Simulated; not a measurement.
# liquid 80SiO2-20Li2O (mol %) at 1800 K: does DFT keep the structure that the potential made?

How the cell was made: 75 atoms (20 Si, 10 Li, 45 O) placed at random at 2.26 g/cm^3, melted at 4000 K for 10 ps at fixed volume with the Morse and Coulomb pair potential with partial charges (Pedone, Malavasi, Menziani, Cormack and Segre, J. Phys. Chem. B 110, 11780 (2006)). Snapshot at the end of a hold of 10 ps at 1800 K and fixed volume. It then ran for 0.30 ps of ab initio molecular dynamics with the program (PBE, PAW, plane waves; PAW set soft_1); the last two thirds are averaged (101 frames, mean temperature 1620 K). Composition: Si 26.7, Li 13.3, O 60.0 atom %, 75 atoms, 2.261 g/cm³.

The question is how far the functional moves the structure, and what X-rays and neutrons would then show.

The step of 1 fs has to resolve the fastest vibration, that of the lightest atoms and stiffest bonds. The volume is fixed, since the run is too short for a cell to find its own. One k-point, Γ, is the usual economy for a cell of this size.

The input, input.yaml:

```yaml
crystal:
  lattice:
    - [9.9741, 0.0, 0.0]
    - [0.0, 9.9741, 0.0]
    - [0.0, 0.0, 9.9741]
  atoms:
    - { symbol: Si, position: [0.21608, 0.44659, 0.52536] }
    - { symbol: Si, position: [0.20437, 0.34253, 0.97421] }
    - { symbol: Si, position: [0.72968, 0.59302, 0.14623] }
    - { symbol: Si, position: [0.90966, 0.05244, 0.9657] }
[... 69 atom lines left out ...]
    - { symbol: O, position: [0.67684, 0.81733, 0.81835] }
    - { symbol: O, position: [0.16528, 0.68551, 0.79552] }
kpoints:
  mp_grid: { grid: [1, 1, 1] }
hamiltonian:
  xc: pbe
  pseudopotentials: { kind: paw, paw: { folder: soft_1 } }
scf:
  occupations: { method: gaussian, width: 0.025 }
output:
  forces: true
md:
  timestep: 1.0
  n_steps: 300
  ensemble: nve
  temperature: 900
  initial_velocities: maxwell_boltzmann
  seed: 4646
```

```console
$ dft run input.yaml --threads 4 --pin off --max-ram 8192MiB --backend cpu --events-out ev --progress --plain --runs-dir out
```

```text
Warning: md: disabling space-group detection — thermal motion breaks the input geometry's symmetry, so no spatial operation reduces the k-mesh or symmetrises the density; time reversal is kept, so that k and −k are [...]
Warning: RAYON_NUM_THREADS=4 ignored (pool sized by the plan → 4); use --threads N
Engine: dft (development build), aarch64-unknown-linux-gnu
Pseudopotential: Si, paw, valence charge 4, recommended cutoff 420 eV (normal), soft_1/Si.paw
Pseudopotential: Li, paw, valence charge 3, recommended cutoff 420 eV (normal), soft_1/Li.paw
Pseudopotential: O, paw, valence charge 6, recommended cutoff 420 eV (normal), soft_1/O.paw
Functional definition: PBE
Crystal: 75 atoms, lattice volume = 992.250 Å³
Basis set: ecut = 420 eV, 19381 PW (Γ), exchange–correlation on 144×144×144 points (8 copies of the dense FFT grid, shifted against one another)
Bands: 265, of which v1, the nominal top of the filled ones, is band 190 counted from 1 (189 counted from 0)
k-points: 1
[... other set-up lines, SCF lines and steps between those shown are left out ...]
md step     0: t =     0.00 fs  T =   900.0 K  F+E_penalty+E_count = -40356.19170199 eV  E_kin = 8.608716 eV  conserved = -40347.58298606 eV  (13 SCF iters)
md step    30: t =    30.00 fs  T =  1649.8 K  F+E_penalty+E_count = -40363.40413254 eV  E_kin = 15.780397 eV  conserved = -40347.62373595 eV  (9 SCF iters)
md step    60: t =    60.00 fs  T =  1555.8 K  F+E_penalty+E_count = -40362.50030039 eV  E_kin = 14.882034 eV  conserved = -40347.61826689 eV  (9 SCF iters)
md step    90: t =    90.00 fs  T =  1666.2 K  F+E_penalty+E_count = -40363.55100150 eV  E_kin = 15.937763 eV  conserved = -40347.61323833 eV  (9 SCF iters)
md step   120: t =   120.00 fs  T =  1622.4 K  F+E_penalty+E_count = -40363.13290916 eV  E_kin = 15.518225 eV  conserved = -40347.61468451 eV  (9 SCF iters)
md step   150: t =   150.00 fs  T =  1738.1 K  F+E_penalty+E_count = -40364.24141389 eV  E_kin = 16.624913 eV  conserved = -40347.61650121 eV  (9 SCF iters)
md step   180: t =   180.00 fs  T =  1722.8 K  F+E_penalty+E_count = -40364.09321902 eV  E_kin = 16.479034 eV  conserved = -40347.61418502 eV  (9 SCF iters)
md step   210: t =   210.00 fs  T =  1569.0 K  F+E_penalty+E_count = -40362.61691177 eV  E_kin = 15.008309 eV  conserved = -40347.60860303 eV  (9 SCF iters)
md step   240: t =   240.00 fs  T =  1689.6 K  F+E_penalty+E_count = -40363.77820057 eV  E_kin = 16.161049 eV  conserved = -40347.61715117 eV  (9 SCF iters)
md step   270: t =   270.00 fs  T =  1646.1 K  F+E_penalty+E_count = -40363.35872779 eV  E_kin = 15.745405 eV  conserved = -40347.61332315 eV  (10 SCF iters)
md step   300: t =   300.00 fs  T =  1577.8 K  F+E_penalty+E_count = -40362.70261249 eV  E_kin = 15.092163 eV  conserved = -40347.61044948 eV  (10 SCF iters)
[... last step's energies and forces left out ...]
--- MD trajectory: 300 steps, t = 0.0 → 300.0 fs ---
  final state: T = 1577.8 K   F+E_penalty+E_count = -40362.70261249 eV   E_kin = 15.092163 eV
  conserved energy: peak-to-peak 4.621e-2 eV (6.162e-4 eV/atom) over 300.0 fs
```

Time and hardware: 31 min on 4 threads of Arm Neoverse V2, with other jobs on the host, peak memory 1.4 GiB.

S(Q) is the Faber–Ziman total, Σ ci cj fi fj (Sij − 1)/⟨f⟩² + 1. Below 4 Å⁻¹ the partials are summed on the cell's own reciprocal vectors (from 0.63 Å⁻¹) and folded with a Gaussian of σ = 0.14 Å⁻¹; above it they are transforms of g(r) out to 6.8 Å, tapered over the last 40 %. The fold lowers sharp peaks, and with so few vectors their positions are good to about 0.1 Å⁻¹. X-rays take neutral-atom form factors, neutrons coherent lengths (Si 4.15071, Li -1.93, O 5.8037 fm). Absorption by Li is ignored. G(r) = 4πrρ₀[g(r) − 1] carries the resolution of a Lorch-windowed transform up to 20 Å⁻¹. The patterns are simulated, not measured. The cell is small: beyond half the box only the part of each shell inside it is counted, and low-Q values rest on few vectors.

| pair | counted to (Å) | mean distance, DFT (Å) | neighbours, DFT |
| --- | --- | --- | --- |
| Si–O | 2.10 | 1.66 | 4.00 |
| Li–O | 2.90 | 2.23 | 4.45 |
| O–O | 3.70 | 2.94 | 9.01 |
| Si–Li | 3.98 | 3.23 | 2.61 |
| Si–Si | 3.60 | 3.10 | 3.52 |

Neighbours are of the second element around the first, counted to the first minimum of the DFT pair function.

```tsv
Q (Å⁻¹)	X-ray	neutron
1.0	0.52	0.50
1.3	0.80	0.65
1.6	0.90	0.68
1.9	1.41	1.07
2.2	0.69	0.52
2.5	0.62	0.84
2.8	0.54	1.05
3.1	0.57	0.80
3.4	0.72	0.77
3.7	0.84	0.74
4.0	0.93	0.76
4.3	1.19	0.93
4.6	1.52	1.27
4.9	1.56	1.55
5.2	1.28	1.51
5.5	0.95	1.20
5.8	0.82	0.90
6.1	0.83	0.75
6.4	0.84	0.70
6.7	0.82	0.70
7.0	0.81	0.79
7.3	0.87	0.97
7.6	0.99	1.12
7.9	1.10	1.16
8.2	1.16	1.13
8.5	1.17	1.08
8.8	1.14	1.06
9.1	1.09	1.04
9.4	1.01	1.02
9.7	0.94	1.00
10.0	0.91	0.96
10.3	0.90	0.92
10.6	0.90	0.90
10.9	0.92	0.90
11.2	0.95	0.94
11.5	1.01	1.00
11.8	1.05	1.05
```

Maxima of G(r), r in Å (Å⁻²): X-ray: 1.65 (4.07), 3.09 (0.62), 4.20 (1.04), 5.65 (0.24); neutron: 1.65 (3.29), 2.70 (1.99), 4.19 (0.55), 5.18 (0.57).

Bonded neighbours (only these pairs count: cutoffs Si–O 2.1 Å, Li–O 2.9 Å): Si: 4 100 %; Li: 2 1.3 %, 3 11 %, 4 41 %, 5 33 %, 6 12 %, 7 0.7 %; O: 2 41 %, 3 43 %, 4 14 %, 5 2.1 %. For Li–O g doesn't fall to zero at the cutoff, so those shares hang on where it is put. Bridging oxygens per network former of four or fewer bonds: Si: Q2 5.0 %, Q3 40 %, Q4 55 %. Oxygen by network formers bound (Si, B, P, Ge and Al count): one 22 %, two 78 %. O–Si–O peak at 110°, Si–O–Si peak at 142° and O–Li–O peak at 94°. These counts come from 15 frames.

**Reading.** The run was started at 900 K and warmed, since the classical structure sheds energy on the DFT surface. Anions around each cation, with the position of the first peak: Li 4.5 (Li–O 2.01 Å, to 2.90 Å, a soft count) and Si 4.0 (Si–O 1.64 Å, to 2.10 Å). The weights that differ most between the probes (X-ray, neutron): O–O 0.29 and 0.65, Li–O 0.05 and -0.10 and Si–Si 0.17 and 0.07. At 2.72 Å⁻¹ neutrons show a peak (1.08) where X-rays give 0.54: term by term, w(S − 1) with f = Z as a rough X-ray weight: O–O +0.98 against +0.44, Si–Si +0.10 against +0.28 and Li–O +0.08 against -0.04 (neutron against X-ray). Slow rearrangements still remember the start.

[Logs are printed without paths, hosts, clocks, repeated set-up lines and the standing remarks that a program may print on its own settings, such as how far it seeks lower states.]
